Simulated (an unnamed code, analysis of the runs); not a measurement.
# A homologous series of junctions, from (CH2)2 chain with amine ends, between Au (111) faces with adatoms, part 3 of 5

Aim: the decay constant of the conductance with molecular length.

The experiment to be reproduced. Break junctions of alkanediamines with 2 to 8 carbons on gold gave a decay constant of 0.91 ± 0.03 per methylene group (Venkataraman et al., Nano Lett. (2006), arXiv:cond-mat/0603281).

unnamed code; DFT PBE, plane waves, PAW; relaxation of a junction, electrodes held but for their tips (the session's first sound run).

So far, conductance of the junction (G₀): step 3 (transmission between the leads, 86 atoms, molecule alkane …) 0.0115.

### Step 5. Relaxing the junction, 92 atoms, molecule alkane C4, amine ends, units 4

This step: DFT PBE, plane waves, PAW; relaxation of a junction, electrodes held but for their tips (unnamed code).

System of this step: (CH2)4 chain with amine ends, between Au (111) faces with adatoms. The cell holds 92 atoms: 74 Au, 2 N, 4 C and 12 H. Its edges and angles: a = 8.825 Å, b = 8.825 Å, c = 31.168 Å, α = 90.0°, β = 90.0°, γ = 60.0°. Electrodes: Au (111) 3x3 face with an adatom; the apex atoms were set 9.888 Å apart; the free molecule is NCCCCN. Regions: lower lead, 37 atoms (37 Au); bridge, 18 atoms (2 N, 4 C and 12 H); upper lead, 37 atoms (37 Au). The structure is stacked along c, and the current runs across the ab planes.

The bridge and the electrodes' tips relax, while 72 atoms stay at the lead's spacing, so that the ends still repeat as a lead.

Contents of input.yaml:

```yaml
crystal:
  lattice:
    - [8.8246926292, 0.0, 0.0]
    - [4.4123463146, 7.6424079975, 0.0]
    - [0.0, 0.0, 31.1681523076]
  atoms:
    - { symbol: Au, position: [0.722222222, 0.722222222, 0.0] }
    - { symbol: Au, position: [0.722222222, 0.055555556, 0.0] }
    - { symbol: Au, position: [0.722222222, 0.388888889, 0.0] }
    - { symbol: Au, position: [0.055555556, 0.722222222, 0.0] }
    - { symbol: Au, position: [0.055555556, 0.055555556, 0.0] }
    - { symbol: Au, position: [0.055555556, 0.388888889, 0.0] }
    - { symbol: Au, position: [0.388888889, 0.722222222, 0.0] }
    - { symbol: Au, position: [0.388888889, 0.055555556, 0.0] }
    - { symbol: Au, position: [0.388888889, 0.388888889, 0.0] }
    - { symbol: Au, position: [0.833333333, 0.833333333, 0.077058694] }
    - { symbol: Au, position: [0.833333333, 0.166666667, 0.077058694] }
    - { symbol: Au, position: [0.833333333, 0.5, 0.077058694] }
    - { symbol: Au, position: [0.166666667, 0.833333333, 0.077058694] }
    - { symbol: Au, position: [0.166666667, 0.166666667, 0.077058694] }
    - { symbol: Au, position: [0.166666667, 0.5, 0.077058694] }
    - { symbol: Au, position: [0.5, 0.833333333, 0.077058694] }
    - { symbol: Au, position: [0.5, 0.166666667, 0.077058694] }
    - { symbol: Au, position: [0.5, 0.5, 0.077058694] }
    - { symbol: Au, position: [0.944444444, 0.944444444, 0.154117389] }
    - { symbol: Au, position: [0.944444444, 0.277777778, 0.154117389] }
    - { symbol: Au, position: [0.944444444, 0.611111111, 0.154117389] }
    - { symbol: Au, position: [0.277777778, 0.944444444, 0.154117389] }
    - { symbol: Au, position: [0.277777778, 0.277777778, 0.154117389] }
    - { symbol: Au, position: [0.277777778, 0.611111111, 0.154117389] }
    - { symbol: Au, position: [0.611111111, 0.944444444, 0.154117389] }
    - { symbol: Au, position: [0.611111111, 0.277777778, 0.154117389] }
    - { symbol: Au, position: [0.611111111, 0.611111111, 0.154117389] }
    - { symbol: Au, position: [0.055555556, 0.055555556, 0.231176083] }
    - { symbol: Au, position: [0.055555556, 0.388888889, 0.231176083] }
    - { symbol: Au, position: [0.055555556, 0.722222222, 0.231176083] }
[... 7 lines left out ...]
    - { symbol: "N", position: [0.38860867, 0.500001719, 0.366521768] }
    - { symbol: C, position: [0.50666703, 0.500002803, 0.399250463] }
    - { symbol: C, position: [0.438117884, 0.500003872, 0.444269902] }
    - { symbol: C, position: [0.561878443, 0.500003593, 0.478671432] }
    - { symbol: C, position: [0.493329801, 0.500003723, 0.523690872] }
    - { symbol: "N", position: [0.611389493, 0.500002185, 0.556419554] }
    - { symbol: H, position: [0.267181131, 0.606480544, 0.370465915] }
    - { symbol: H, position: [0.373660132, 0.393523035, 0.37046631] }
    - { symbol: H, position: [0.636213715, 0.384550424, 0.394756403] }
    - { symbol: H, position: [0.520761148, 0.61545512, 0.394756057] }
    - { symbol: H, position: [0.423479749, 0.384495012, 0.448421576] }
    - { symbol: H, position: [0.30797134, 0.615513625, 0.448421383] }
    - { symbol: H, position: [0.576516272, 0.615512683, 0.474519857] }
    - { symbol: H, position: [0.692025074, 0.384494064, 0.474519846] }
    - { symbol: H, position: [0.479234467, 0.384552002, 0.528185022] }
    - { symbol: H, position: [0.363783713, 0.615456661, 0.528185183] }
    - { symbol: H, position: [0.732816739, 0.39352334, 0.552475011] }
    - { symbol: H, position: [0.626338263, 0.606481014, 0.552475479] }
[... 29 lines left out ...]
    - { symbol: Au, position: [0.611111111, 0.944444444, 0.922941306] }
    - { symbol: Au, position: [0.611111111, 0.277777778, 0.922941306] }
    - { symbol: Au, position: [0.944444444, 0.611111111, 0.922941306] }
    - { symbol: Au, position: [0.944444444, 0.944444444, 0.922941306] }
    - { symbol: Au, position: [0.944444444, 0.277777778, 0.922941306] }
    - { symbol: Au, position: [0.277777778, 0.611111111, 0.922941306] }
    - { symbol: Au, position: [0.277777778, 0.944444444, 0.922941306] }
    - { symbol: Au, position: [0.277777778, 0.277777778, 0.922941306] }
kpoints:
  mp_grid: { grid: [2, 2, 1] }
scf:
  occupations: { method: fermi_dirac, width: 0.1 }
hamiltonian:
  xc: pbe
relax:
  constraints:
    - { sites: [0, 1, 2, 3, 4, 5, 6, 7, 8, 9, 10, 11, 12, 13, 14, 15, 16, 17, 18, 19, 20, 21, 22, 23, 24, 25, 26, 27, 28, 29, 30, 31, 32, 33, 34, 35, 56, 57, 58, 59, 60, 61, 62, 63, 64, 65, 66, 67, 68, 69, 70, 71, 72, 73, 74, 75, 76, 77, 78, 79, 80, 81, 82, 83, 84, 85, 86, 87, 88, 89, 90, 91] }
  f_tol: 0.05
  max_steps: 35
```

Launch:

```
$ dft run input.yaml --threads 16 --pin off --max-ram 61440MiB --backend cuda --events-out ev --progress --plain --runs-dir out --max-vram 78GiB
```

Numbers of over 12 decimals in the logs are rounded to 6 here.

Output:

```text
[...]
SCF 1 converged in 7 iterations: F = -975006.978694 eV  dr2 = 1.33e-5
[...]
relax step   2: F+E_penalty+E_count = -975007.08791876 eV  Δ(F+E_penalty+E_count) = -1.092e-1 eV  max|allowed force component| = 9.470e-1 eV/Å  Δτ_max = 0.1917 Å  (6 SCF iters, dr2 threshold 4.77e-5 eV, accepted)
[...]
relax step   5: F+E_penalty+E_count = -975007.18065017 eV  Δ(F+E_penalty+E_count) = -6.758e-3 eV  max|allowed force component| = 4.233e-2 eV/Å  Δτ_max = 0.0240 Å  (7 SCF iters, accepted)
[...]
- { symbol: H, position: [0.380569, 0.637464, 0.527790] }
    - { symbol: H, position: [0.707376, 0.331441, 0.558704] }
    - { symbol: H, position: [0.669667, 0.533952, 0.558072] }
    - { symbol: Au, position: [0.485080, 0.507966, 0.623321] }
    - { symbol: Au, position: [0.277778, 0.277777778, 0.691765] }
    - { symbol: Au, position: [0.277778, 0.611111111, 0.691765] }
[...]
- { symbol: Au, position: [0.944444, 0.277777778, 0.922941] }
    - { symbol: Au, position: [0.277778, 0.611111111, 0.922941] }
    - { symbol: Au, position: [0.277777778, 0.944444444, 0.922941] }
    - { symbol: Au, position: [0.277778, 0.277777778, 0.922941] }
```

Run time: 30 s. Hardware: 1 × NVIDIA GB200 with 16 threads of Arm Neoverse V2, shared host; peak memory 2 GiB.

Relaxation path:

| step | energy less that of the first step (eV) | largest force component (eV/Å) |
| --- | --- | --- |
| 1 | 0.0000 | 0.8739 |
| 2 | -0.1092 | 0.9470 |
| 3 | -0.1952 | 0.1488 |
| 4 | -0.1921 | 0.3535 |
| 5 | -0.2020 | 0.0423 |
| 6 | -0.2057 | 0.0586 |
| 7 | -0.2076 | 0.0133 |
| 8 | -0.2095 | 0.0848 |
| 9 | -0.2109 | 0.0502 |
| 10 | -0.2128 | 0.0606 |
| 11 | -0.2140 | 0.0541 |
| 12 | -0.2154 | 0.0551 |
| 13 | -0.2162 | 0.0763 |
| 14 | -0.2172 | 0.0568 |
| 15 | -0.2182 | 0.0334 |
| 16 | -0.2191 | 0.0493 |

Relaxation step 4 was tried and not accepted.

The atoms that moved most (Å):

| atom | dx | dy | dz | length |
| --- | --- | --- | --- | --- |
| H54 | -0.498 | -0.474 | 0.194 | 0.715 |
| H44 | 0.498 | 0.474 | -0.194 | 0.715 |
| H55 | 0.062 | -0.554 | 0.174 | 0.584 |
| H45 | -0.062 | 0.554 | -0.174 | 0.584 |
| H51 | -0.353 | -0.340 | 0.024 | 0.491 |
| H49 | 0.353 | 0.340 | -0.024 | 0.491 |
| H50 | 0.213 | -0.429 | 0.051 | 0.481 |
| H48 | -0.213 | 0.429 | -0.051 | 0.481 |

The largest force component on a free atom ends at 0.049 eV/Å, under the limit of 0.05. The apex atoms end 10.09 Å apart, and their nearest bridge atoms lie at 2.22 Å (Au–N) and 2.22 Å (Au–N).

### Step 6. The open system, 92 atoms, molecule alkane C4, amine ends, units 4

This step: DFT PBE, plane waves, PAW; transmission of a junction between electrodes (unnamed code).

The transmission is computed for this geometry in the same way.

Contents of input.yaml:

```yaml
crystal:
  lattice:
    - [8.8246926292, 0.0, 0.0]
    - [4.4123463146, 7.6424079975, 0.0]
    - [0.0, 0.0, 31.1681523076]
  atoms:
    - { symbol: Au, position: [0.722222222, 0.722222222, 2.9e-09] }
    - { symbol: Au, position: [0.722222222, 0.055555556, 2.9e-09] }
    - { symbol: Au, position: [0.722222222, 0.388888889, 2.9e-09] }
    - { symbol: Au, position: [0.055555556, 0.722222222, 2.9e-09] }
    - { symbol: Au, position: [0.055555556, 0.055555556, 2.9e-09] }
    - { symbol: Au, position: [0.055555556, 0.388888889, 2.9e-09] }
    - { symbol: Au, position: [0.388888889, 0.722222222, 2.9e-09] }
    - { symbol: Au, position: [0.388888889, 0.055555556, 2.9e-09] }
    - { symbol: Au, position: [0.388888889, 0.388888889, 2.9e-09] }
    - { symbol: Au, position: [0.833333333, 0.833333333, 0.0770586974] }
    - { symbol: Au, position: [0.833333333, 0.166666667, 0.0770586974] }
    - { symbol: Au, position: [0.833333333, 0.5, 0.0770586974] }
    - { symbol: Au, position: [0.166666667, 0.833333333, 0.0770586974] }
    - { symbol: Au, position: [0.166666667, 0.166666667, 0.0770586974] }
    - { symbol: Au, position: [0.166666667, 0.5, 0.0770586974] }
    - { symbol: Au, position: [0.5, 0.833333333, 0.0770586974] }
    - { symbol: Au, position: [0.5, 0.166666667, 0.0770586974] }
    - { symbol: Au, position: [0.5, 0.5, 0.0770586974] }
    - { symbol: Au, position: [0.944444444, 0.944444444, 0.1541173919] }
    - { symbol: Au, position: [0.944444444, 0.277777778, 0.1541173919] }
    - { symbol: Au, position: [0.944444444, 0.611111111, 0.1541173919] }
    - { symbol: Au, position: [0.277777778, 0.944444444, 0.1541173919] }
    - { symbol: Au, position: [0.277777778, 0.277777778, 0.1541173919] }
    - { symbol: Au, position: [0.277777778, 0.611111111, 0.1541173919] }
    - { symbol: Au, position: [0.611111111, 0.944444444, 0.1541173919] }
    - { symbol: Au, position: [0.611111111, 0.277777778, 0.1541173919] }
    - { symbol: Au, position: [0.611111111, 0.611111111, 0.1541173919] }
    - { symbol: Au, position: [0.055555556, 0.055555556, 0.2311760859] }
    - { symbol: Au, position: [0.055555556, 0.388888889, 0.2311760859] }
    - { symbol: Au, position: [0.055555556, 0.722222222, 0.2311760859] }
[... 7 lines left out ...]
    - { symbol: "N", position: [0.3898331455, 0.5401569577, 0.3636266316] }
    - { symbol: C, position: [0.5136262609, 0.4986755931, 0.3994540482] }
    - { symbol: C, position: [0.4320932849, 0.5231910177, 0.4437550145] }
    - { symbol: C, position: [0.5679067151, 0.4768089823, 0.4791862974] }
    - { symbol: C, position: [0.4863737391, 0.5013244069, 0.5234872637] }
    - { symbol: "N", position: [0.6101668545, 0.4598430423, 0.5593146803] }
    - { symbol: H, position: [0.2926244252, 0.6685593615, 0.3642374136] }
    - { symbol: H, position: [0.3303327718, 0.4660481228, 0.3648695503] }
    - { symbol: H, position: [0.619431203, 0.3625360524, 0.3951515938] }
    - { symbol: H, position: [0.5735074437, 0.5813736855, 0.3957123707] }
    - { symbol: H, position: [0.3712888494, 0.4405855907, 0.4467932732] }
    - { symbol: H, position: [0.3257792068, 0.6599668396, 0.4476376493] }
    - { symbol: H, position: [0.6287111506, 0.5594144093, 0.4761480387] }
    - { symbol: H, position: [0.6742207932, 0.3400331604, 0.4753036626] }
    - { symbol: H, position: [0.4264925563, 0.4186263145, 0.5272289412] }
    - { symbol: H, position: [0.380568797, 0.6374639476, 0.5277897181] }
    - { symbol: H, position: [0.7073755748, 0.3314406385, 0.5587038983] }
    - { symbol: H, position: [0.6696672282, 0.5339518772, 0.5580717616] }
[... 29 lines left out ...]
    - { symbol: Au, position: [0.611111111, 0.944444444, 0.9229413089] }
    - { symbol: Au, position: [0.611111111, 0.277777778, 0.9229413089] }
    - { symbol: Au, position: [0.944444444, 0.611111111, 0.9229413089] }
    - { symbol: Au, position: [0.944444444, 0.944444444, 0.9229413089] }
    - { symbol: Au, position: [0.944444444, 0.277777778, 0.9229413089] }
    - { symbol: Au, position: [0.277777778, 0.611111111, 0.9229413089] }
    - { symbol: Au, position: [0.277777778, 0.944444444, 0.9229413089] }
    - { symbol: Au, position: [0.277777778, 0.277777778, 0.9229413089] }
kpoints:
  mp_grid: { grid: [4, 4, 1] }
scf:
  occupations: { method: fermi_dirac, width: 0.1 }
hamiltonian:
  xc: pbe
output:
  transmission: { leads: [[83, 0]], e_range: [-0.7, 0.7], de: 0.035, kmesh: [4, 4] }
  dos: { projected: true, e_range: [-5, 4] }
  write_potential: true
  write_density: true
  volumetric_format: npy
```

Output:

```text
[...]
Crystal: 92 atoms, lattice volume = 2102.039 Å³
Basis set: ecut = 420 eV, 41043 PW (Γ)
Bands: 867, of which v1, the nominal top of the filled ones, is band 722 counted from 1 (721 counted from 0)
Symmetry: 2 space group operations
[...]
k-points: 10 of 16
[...]
transmission: 432 of 480 steps passed
[...]
SCF converged after 9 iterations
[...]
--- Transmission ---
  basis      : 595 plane waves across, 48 finite elements along
  points     : 10, standing for a mesh of 4 x 4
  on the GPU : 10 of these points
[...]
filled         : 0.3 meV under the level at which it is neutral
    channels       : 7.687500e0 a spin
[...]
junction   : crystal 0 to crystal 0, -0.50 to 28.26 Å
    transmission   : 2.508012e-3 a spin
[...]
resistance     : 3.4399e0 Ω µm² beyond half of each lead's own
```

Wall time 3.4 min (1 × NVIDIA GB200 with 16 threads); peak memory 18 GiB.

The conductance is 0.00253 G₀. The conductance is 0.22 times that of the last run that gave one. The lead's Hamiltonian steps by 28.7 meV, which the program calls too much for a lead. The largest term of the program's error estimate is 187 %, from band edges of the leads and from resonances.

### Step 7. Conductance and thermopower from T(E), 92 atoms

This step: Landauer integrals over the computed T(E), interpolated linearly between its energies (analysis of the runs above).

The thermopower is -7.46 μV/K. The Lorenz ratio is 1.04, where the Wiedemann-Franz law gives 1. These values rest on a semilocal level alignment and on the mesh across the current. Moving the level by up to 0.1 eV either way gives -20 to -3.4 μV/K.

(Part 3 of 5 ends here.)

[Logs are printed without paths, hosts, clocks, repeated set-up lines and the standing remarks that a program may print on its own settings, such as how far it seeks lower states.]

[Hosts, paths, dates, database ids (printed as entryN), source tags and the programs' standing remarks are cut or masked in the printed files.]
